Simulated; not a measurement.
# BP (F-43m): V_B, q = −1, part 2 of 2

How does the lattice of BP (F-43m) respond to V_B at charge −1, and which states lie at the filling edge? The model is a cell of 64 host atoms with 1 B taken out.

Plane-wave PAW DFT, r2SCAN; relaxation and single points of a defect supercell at fixed charge in a uniform background.

So far: The structure; Relaxing the atoms, r2SCAN.

## Step 3: Single point on the relaxed structure

Level of this step: plane-wave PAW DFT, r2SCAN; single point of a charged defect supercell on the structure relaxed with r2SCAN; PAW set soft_1.

The relaxed structure is kept and the sampling changed to a 2×2×2 shifted mesh. This run also reports how far each state near the gap is spread.

The sampling is now a 2×2×2 shifted mesh.

File qm1.point/input.yaml:

```yaml
crystal:
  checkpoint: "../qm1.relax.run"
  host: checkpoint
total_charge: -1
basis:
  ecutwfc: 500
  xc_grid: 2
hamiltonian:
  xc: r2scan
  pseudopotentials: { kind: paw, paw: { folder: soft_1 } }
kpoints:
  mp_grid: { grid: [2, 2, 2], shift: [0.5, 0.5, 0.5] }
scf:
  occupations: { method: fermi_dirac, width: 0.01 }
  max_iter: 100
output:
  forces: true
  eigenvalues: true
  charged_corrections:
    epsilon: 9.31
    static_epsilon: 9.42
    defect_position: [0.5, 0.5, 0.5]
  eigenstates: { localisation: true }
  populations: true
  band_densities: [{ bands: [v1, v1] }, { bands: [c1, c1] }]
  write_density: true
  write_potential: true
  volumetric_format: npy
checkpoint:
  read: "../qm1.relax.run"
  write: "../qm1.point.run"
  compress: false
  write_wavefunctions: false
  write_every: 100000
```

Command:

```console
dft run input.yaml --threads 4 --pin off --max-ram 7536MiB --backend cpu --events-out ev --progress --plain --runs-dir out
```

Numbers of over 12 decimals in the logs are rounded to 6 here.

What it wrote:

```text
[...]
crystal.checkpoint: the structure is that of <dir>, a `relax` run, at its step 6: its result, under r2scan at a charge of -1 e; 63 atoms read, 0 with a starting moment; crystal.structure_sha256 for this input is
[...]
Crystal: 63 atoms, lattice volume = 746.819 Å³
Basis set: ecut = 500 eV, 18949 PW (Γ), exchange–correlation on 144×144×144 points (8 copies of the dense FFT grid, shifted against one another)
Bands: 190, of which v1, the nominal top of the filled ones, is band 127 counted from 1 (126 counted from 0)
Symmetry: 1 space group operations
[...]
k-points: 4 of 8 (time reversal used)
[...]
Stability of the state it starts from, as read at its close in the unpolarized treatment: not read negative (Ritz values of 1 − χ₀K, real part plus size of imaginary part, from 1.2 to 5.4, by its mixing steps under no symmetry)
[...]
SCF iter   9: F=-29163.469003 eV  HF=-29163.469003 eV  |F-HF|=1.26e-8  |Δ(HF+E_count)|=   2.69e-9  Δρ=1.76e-6  dr2=3.23e-8  dr2_τ=6.30e-10  ethr=3.94e-11  ⟨swp⟩=16.0  Hψ=6261  notcnv=0
SCF 1 converged in 9 iterations: F = -29163.469003 eV  dr2 = 3.23e-8
[...]
SCF converged after 9 iterations
Free energy (F): -29163.469003 eV
[...]
Internal energy: -29163.469000 eV  (E = F + TS)
E sigma→0 (E₀):  -29163.469002 eV
Entropy (-TS):   -0.000002 eV (-0.000 meV/atom)
Fermi energy:    9.608776 eV
[...]
--- Forces (eV/Å), atoms counted from 1 ---
  atom   1  B      0.01671758     0.06015674    -0.01960234
  atom   2  B      0.01400822     0.03580811    -0.04819739
  [... 13 atoms left out ...]
  atom  16  P      0.22233594     0.08715292    -0.19181354
  [... 6 atoms left out ...]
  atom  23  P      0.14831060    -0.19713577    -0.12681127
  [... 3 atoms left out ...]
  atom  27  B     -0.09625977     0.19483024     0.18917292
  [... 10 atoms left out ...]
  atom  38  P      0.13035726    -0.17553377    -0.12847754
  [... 3 atoms left out ...]
  atom  42  B     -0.20952964     0.19110254     0.10287987
  [... 7 atoms left out ...]
  atom  50  B     -0.16616072     0.05365945     0.00279700
  atom  51  B     -0.01732489     0.06817910     0.13988801
  [... 5 atoms left out ...]
  atom  57  B     -0.19008209    -0.04376621     0.02677196
  atom  58  B     -0.02153691    -0.03995638     0.17926745
  [... 1 atom left out ...]
  atom  60  P      0.15731370     0.05003864    -0.15065492
  [... 3 atoms left out ...]
  max |Σ_I F_I| component: 4.74e-4 eV/Å
--- Charged-cell corrections in eV (Makov–Payne, q = -1.000 e, ε = 9.310 of the electrons, 9.420 with the ions) ---
[...]
E_corr1          = +0.241846  (monopole, q²α_M/2εL)
  F Makov-Payne    = n/a  (the rows are of the electrons' constant alone; dft place-levels tells what screens the charge)
[...]
--- Band table (eV) ---
[...]
[... further k-points left out ...]
--- Löwdin populations: 63 sites ---
  site symbol       q [e]
     0      B      3.6413
     1      B      3.6459
  [... 13 atoms left out ...]
    15      P      4.5574
  [... 6 atoms left out ...]
    22      P      4.6032
  [... 3 atoms left out ...]
    26      B      3.6190
  [... 10 atoms left out ...]
    37      P      4.6081
  [... 3 atoms left out ...]
    41      B      3.6178
  [... 7 atoms left out ...]
    49      B      3.6179
    50      B      3.6190
  [... 5 atoms left out ...]
    56      B      3.6292
    57      B      3.6287
  [... 1 atom left out ...]
    59      P      4.6284
  [... 3 atoms left out ...]
  spilling = 0.008425 (of n_electrons = 254.000000)
--- Band densities, each state counted as filled ---
  window                                       electrons  max residual (eV)  cut levels
  bands: [v1, v1]                               2.000000             3.2e-9           0
  bands: [c1, c1]                               2.000000             2.0e-4           0
```

It took 27 s on 4 threads of Intel Xeon 6975P-C (Granite Rapids), shared host; peak memory 3.6 GiB.

Reading the cycles: dr2 is the Hartree energy of the density residual (eV), the measure of convergence; HF is the Harris–Foulkes estimate of the energy, which meets the free energy F at convergence.

Under r2SCAN at a 2×2×2 shifted mesh the largest force component on this structure is 0.31 eV/Å, so it isn't at rest in these settings.

From eigenstates.tsv, first k-point; energies on the run's zero. The participation number counts the atoms that a state is spread over, of 63; bands count from 0.

```
spin  band  energy (eV)  occupation  participation  largest share on  share
both   121        7.633        2.00           44.9                B1   0.06
both   122        7.859        2.00           54.8               B51   0.03
both   123        8.348        2.00           51.7               P16   0.04
both   124        8.352        2.00           51.3               P23   0.03
both   125        8.924        2.00            6.8               P60   0.36
both   126        9.453        2.00           10.3               P38   0.21
both   127        9.790        0.00           10.7               P16   0.25
both   128       10.974        0.00           60.7               P30   0.02
both   129       10.994        0.00           60.0               B52   0.02
both   130       11.103        0.00           58.0                B1   0.03
both   131       11.513        0.00           62.0                P8   0.02
```

Under r2SCAN at the first k-point of a 2×2×2 shifted mesh, the highest filled state is spread over 10 of 63 atoms, and the lowest empty one, 0.34 eV above it, is spread over 11 of 63 atoms.

Löwdin populations of the atoms near the centre, and their excess over far atoms of the same element, which can also hold differences between inequivalent host sites (the log counts sites from 0):

```
atom  distance from the centre (Å)  electrons  excess
 P60                          1.91      4.628   0.320
 P23                          1.93      4.603   0.295
 P38                          1.93      4.608   0.300
 P16                          1.95      4.557   0.249
 B42                          3.15      3.618  -0.027
 B27                          3.15      3.619  -0.026
 B50                          3.16      3.618  -0.027
 B51                          3.17      3.619  -0.026
```

Smooth density of the highest filled band in the ac plane at fractional y = 0.500, through the centre, with atoms of B within 0.45 Å of it.

Ten steps, logarithmic in the rise over the least value, from '_' (0.00 × 1e-2 Å⁻³) to '@' (3.25 × 1e-2 Å⁻³), each cell a mean:
```
****++--::..______..::::..::::::..____..::--==****
++++====----..__..::::::__..::::::....::======++++
----==++++==::__::--::..____::----....==++**++==--
::--==++**++--..------..____::--==--..++####**==::
..::==++****==--====::..____..--++++--**####**==::
..::--==++**++****==::______..--++##****##**==--..
__..::------++##**==::____::----++####======--::..
__..::::::::==**++++++--..++****++++**==--::::..__
__..::::::..::==**####++..**%%@@%%++--::::--::..__
__....::..__..++##%%%%**::##@@@@@@##--__..::::..__
____....____--**%%@@%%**::**@@@@@@##==..____..____
__________..==**%%@@%%##::++%%@@@@##++::__________
__________..==**%%@@@@##--++%%@@%%##++::__________
__........__::**%%@@@@%%--++%%@@%%##==____......__
__..::::::..::==##@@@@##--++%%%%%%**::..::::::..__
__..::::::--==++++####**::==**##**++==--::::::..__
__..::::----**##**====--..::====++****--::--::..__
..::--==++****##**==..______..--++##**++++==--::..
..::==**####++++++==::______..--++++==******++--..
..--++**####==::====--..____::--==--..++****++==::
::--==****++--..------..____::----::..==****++--::
========++==::..::::::::____::::::..__--==========
****++==--::..__..::::::__..::::..____..::--==++++
****++--::..______..::--::::--::..______..::==****
```
Columns run along a (9.1 Å), rows up along c (9.1 Å). Atoms in or near the plane, at fractional coordinates: B at (0.00, 0.00), B at (0.25, 0.25), B at (0.00, 0.50), B at (0.25, 0.74), B at (0.50, 0.00), B at (0.75, 0.25), B at (0.75, 0.75).

Smooth density of the lowest empty band in the ac plane at fractional y = 0.500, through the centre, with atoms of B within 0.45 Å of it.

Ten steps, logarithmic in the rise over the least value, from '_' (0.00 × 1e-2 Å⁻³) to '@' (3.73 × 1e-2 Å⁻³), each cell a mean:
```
####**==::::....________....______........::++**##
##**++--====--::..______..______....::------==++**
++====++****++--..______________..::==++++++----++
::::==**####**--....____________..::==**##**==--::
..::==**##%%##----::..________..::::++####**++::..
__..--++**##**++++--..::----::..==++++****++--::__
____..::--==##%%**--==******++--==**##++--::..____
____....--++####==++##%%%%%%%%**==++##**==::..____
____..::==++++--++%%@@@@@@@@@@%%**--======--::..__
......::::::..--##@@@@@@@@@@@@@@##==..::::::......
..........__..==**%%%%%%%%##%%##**==..____........
____________..--==++++==----++++++--..____________
..__________..--++**##******####**==..__________..
..............--**%%@@@@@@@@@@@@##==..............
__....::------::**%%@@@@@@@@@@@@##----==----::..__
____..::==++**++==##%%@@@@@@%%##++==****==--..____
______..--++####++==**######**====##%%**--::..____
____::--==++**##++::--======--::==####**++==--..__
__..--++**##**----::........__::--==++%%##**++--..
..::==**####**--....__________......++######++--::
==----++****++--..________________::==******==--==
**++==--==++==::..______________..::--==++====++**
####++--::::::..________....______..::::::--==**##
####**==::......____________________......--++####
```
Columns run along a (9.1 Å), rows up along c (9.1 Å). Atoms in or near the plane, at fractional coordinates: B at (0.00, 0.00), B at (0.25, 0.25), B at (0.00, 0.50), B at (0.25, 0.74), B at (0.50, 0.00), B at (0.75, 0.25), B at (0.75, 0.75).

Valence density in the ac plane at fractional y = 0.500, through the centre, with atoms of B within 0.45 Å of it. It is the smooth field of the valence electrons, not physical close to the nuclei.

Values in e/Å³, 13 rows by 16 columns, each cell a mean:
```
0.60 0.48 0.23 0.10 0.08 0.16 0.38 0.61 0.61 0.49 0.23 0.10 0.09 0.17 0.38 0.61
0.29 0.31 0.31 0.28 0.27 0.30 0.31 0.30 0.30 0.32 0.32 0.30 0.29 0.31 0.31 0.29
0.08 0.16 0.36 0.58 0.60 0.49 0.22 0.10 0.09 0.17 0.40 0.62 0.60 0.48 0.22 0.10
0.07 0.15 0.38 0.62 0.57 0.51 0.20 0.07 0.06 0.15 0.39 0.61 0.60 0.51 0.21 0.09
0.22 0.26 0.33 0.39 0.41 0.37 0.25 0.12 0.11 0.22 0.34 0.39 0.39 0.36 0.29 0.23
0.58 0.45 0.23 0.13 0.13 0.20 0.21 0.13 0.11 0.21 0.23 0.15 0.12 0.19 0.37 0.57
0.57 0.51 0.20 0.08 0.08 0.15 0.18 0.11 0.09 0.16 0.16 0.09 0.07 0.14 0.39 0.63
0.49 0.40 0.26 0.18 0.18 0.25 0.25 0.14 0.11 0.21 0.25 0.19 0.17 0.23 0.35 0.47
0.15 0.22 0.36 0.50 0.51 0.42 0.24 0.11 0.09 0.19 0.35 0.49 0.51 0.41 0.26 0.17
0.06 0.14 0.39 0.62 0.56 0.51 0.20 0.07 0.06 0.14 0.39 0.60 0.57 0.50 0.20 0.07
0.11 0.19 0.37 0.54 0.56 0.46 0.25 0.14 0.12 0.20 0.38 0.55 0.54 0.43 0.24 0.13
0.39 0.36 0.29 0.21 0.20 0.26 0.34 0.40 0.40 0.37 0.28 0.21 0.20 0.26 0.34 0.39
0.58 0.50 0.21 0.08 0.07 0.15 0.39 0.63 0.59 0.50 0.21 0.08 0.07 0.15 0.38 0.62
```
Columns run along a (9.1 Å), rows up along c (9.1 Å). Atoms in or near the plane, at fractional coordinates: B at (0.00, 0.00), B at (0.25, 0.25), B at (0.00, 0.50), B at (0.25, 0.74), B at (0.50, 0.00), B at (0.75, 0.25), B at (0.75, 0.75).

From the caveats of place-levels on the r2SCAN run of this state at a 2×2×2 shifted mesh, each cut to its opening words:

- charge −1: it parts from the run at its places by a charge that spreads by about 2.2 Å along one vector (1.6 Å or more is wide), by its potential at epsilon 9.31, taken [...]
- charge −1: the host's ions (past the first shell or, of a walk that freed a part, those that it held) aren't shown at rest: they stand up to 0.063 Å off their sites, 4.95 [...]

## Step 4: Outcome

```yaml
charge: −1
total_moment: none, the run has no spin polarisation
energy_over_the_lowest_state_of_this_charge_uncorrected: 0.17 eV
energy_gained_in_the_first_finished_relaxation_of_this_state_as_set_up: 1.62 eV, from the randomly displaced start
largest_displacement_from_the_ideal_sites: 0.10 Å
atoms_nearest_to_the_centre: P 1.91, P 1.93, P 1.93, P 1.95, B 3.15, B 3.15, B 3.16, B 3.17, B 3.18, B 3.18, B 3.18, B 3.19 Å
correction_by_place_levels_image_charge_and_alignment_r2scan: 0.39 eV
highest_filled_state_at_the_first_k_point: spread over 10 of 63 atoms
lowest_empty_state_at_the_first_k_point: 0.34 eV above it, spread over 11 of 63 atoms
```

At charge −1 the cell relaxes by 1.62 eV from its start (a figure that depends in part on that start) in its first finished relaxation; after the last one (r2SCAN) atoms stand up to 0.10 Å from the ideal sites; at the first k-point the highest filled state is spread over 10 of 63 atoms and the lowest empty one lies 0.34 eV above it. place-levels (r2SCAN) holds charge −1 at 2 μB (lowest) and 0 μB (0.17 eV over the lowest), and puts (0/−1) at 0.51 eV and (−1/−2) at 1.34 eV above the valence top, with a gap of 1.37 eV. Another run of this charge, with another spin or start, lies 0.17 eV lower under r2SCAN at a 2×2×2 shifted mesh, a margin that sampling or further relaxation can turn. The energy fell by 1.619 eV from the randomly displaced start; against the sites as typed, P16 ends farthest off, by 0.10 Å. What this leaves open: r2SCAN makes the gap too small and tends to spread out bound carriers; force components of up to 0.31 eV/Å remain in a run at the final settings.

[Logs are printed without paths, hosts, clocks, repeated set-up lines and the standing remarks that a program may print on its own settings, such as how far it seeks lower states.]

[Hosts, paths, dates, database ids (printed as entryN), source tags and the programs' standing remarks are cut or masked in the printed files.]

[A defect's name tells the site on which it was built; relaxed atoms can leave that site.]

[For some hosts the program warned that the k-mesh of the response run may be too coarse for force constants and the static dielectric constant; such warnings are not shown here.]
